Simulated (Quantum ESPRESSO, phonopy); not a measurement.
## LiF: pressure against volume, fitted and tested on a withheld row

System: LiF, 1 Li and 1 F in the cell, space group Fm-3m. From the study “LiF (Fm-3m): phonons against volume”.

Method: DFT PBE+D3(BJ), scalar-relativistic, plane waves, GBRV ultrasoft pseudopotentials (Quantum ESPRESSO 7.5). Settings shared by all rows: cutoff 45 Ry. The supercell is 7.0 Å across at its narrowest and was not tested against a larger one: only its own wavevectors are exact, and acoustic branches between them, with the entropy at low temperature, can be off.

Computed values, one withheld:

```csv
volume (Å³/atom),pressure (GPa)
7.7489,2.423
7.8687,1.162
7.9885,-0.004
8.1084,?
8.2282,-2.082
8.388,-3.299
```

**Question.** Fit the rows given and predict the pressure at volume = 8.1084 Å³/atom.

**Law.** The bulk modulus is B = −dP/d ln V, and it changes with volume, so the pressure is fitted as a parabola in u = ln(V/8.1084). In symbols, P = c0 + c1 u + c2 u², with pressure in GPa.

**Fit.** Least squares on 5 rows gives c0 = -1.0857, c1 = -70.4081 and c2 = 152.623.

```csv
volume (Å³/atom),u,computed,fit,computed − fit
7.7489,-0.04535,2.423,2.4212,0.0018
7.8687,-0.030008,1.162,1.1645,-0.0025
7.9885,-0.014898,-0.004,-0.0029,-0.0011
8.2282,0.014667,-2.082,-2.0855,0.0035
8.388,0.033902,-3.299,-3.2972,-0.0018
```

At V = 8.1084, where u = 0, the slope gives B = −dP/d ln V = 70.4 GPa. The fit crosses zero pressure at u = -0.0149, V = 7.988 Å³/atom.

**Prediction.** At volume = 8.1084 Å³/atom, u = 0, so the law predicts -1.0857 GPa. The computed value is -1.084 GPa, 0.0017 above the prediction (0.2 % of it). The row lies between fitted rows, so this is an interpolation. The miss is smaller than the rms residual of the fit, 0.0023.

Measured cost of this study's runs, whether or not they are used above (PBE+D3(BJ), LiF, cutoff 45 Ry), on shared hosts:

| program | run | atoms | k-mesh | supercell | hardware | runs | wall time |
| --- | --- | --- | --- | --- | --- | --- | --- |
| Quantum ESPRESSO's pw.x | SCF | 2 | 8×8×8 | – | 4 MPI ranks of Arm Neoverse V2 | 1 | 1.3 s |
| Quantum ESPRESSO's pw.x | cell relaxation | 2 | 10×10×10 | – | 4 MPI ranks of Arm Neoverse V2 | 1 | 4.6 s |
| Quantum ESPRESSO's pw.x | SCF | 2 | 12×12×12 | – | 4 MPI ranks of Arm Neoverse V2 | 6 | 2 to 2.4 s each |
| Quantum ESPRESSO's d3hess.x | Hessian of the dispersion term | 2 | 12×12×12 | – | 1 thread of Arm Neoverse V2 | 6 | 1.9 to 2 s each |
| Quantum ESPRESSO's ph.x | phonons by linear response | 2 | 12×12×12 | – | 4 MPI ranks of Arm Neoverse V2 | 6 | 19 to 22 s each |
| Quantum ESPRESSO's pw.x | SCF | 54 in the unit cell | 3×3×3 | 3×3×3 | 2 MPI ranks of Arm Neoverse V2 | 7 | 7.4 to 8.6 min each |

Each time is that of one step. Some steps read the files of earlier runs, which need not all be listed here.

[Logs are printed without paths, hosts, clocks, repeated set-up lines and the standing remarks that a program may print on its own settings, such as how far it seeks lower states.]

[Hosts, paths, dates, database ids (printed as entryN), source tags and the programs' standing remarks are cut or masked in the printed files.]

[A step with changed settings may run another functional than the one named; its input shows which.]
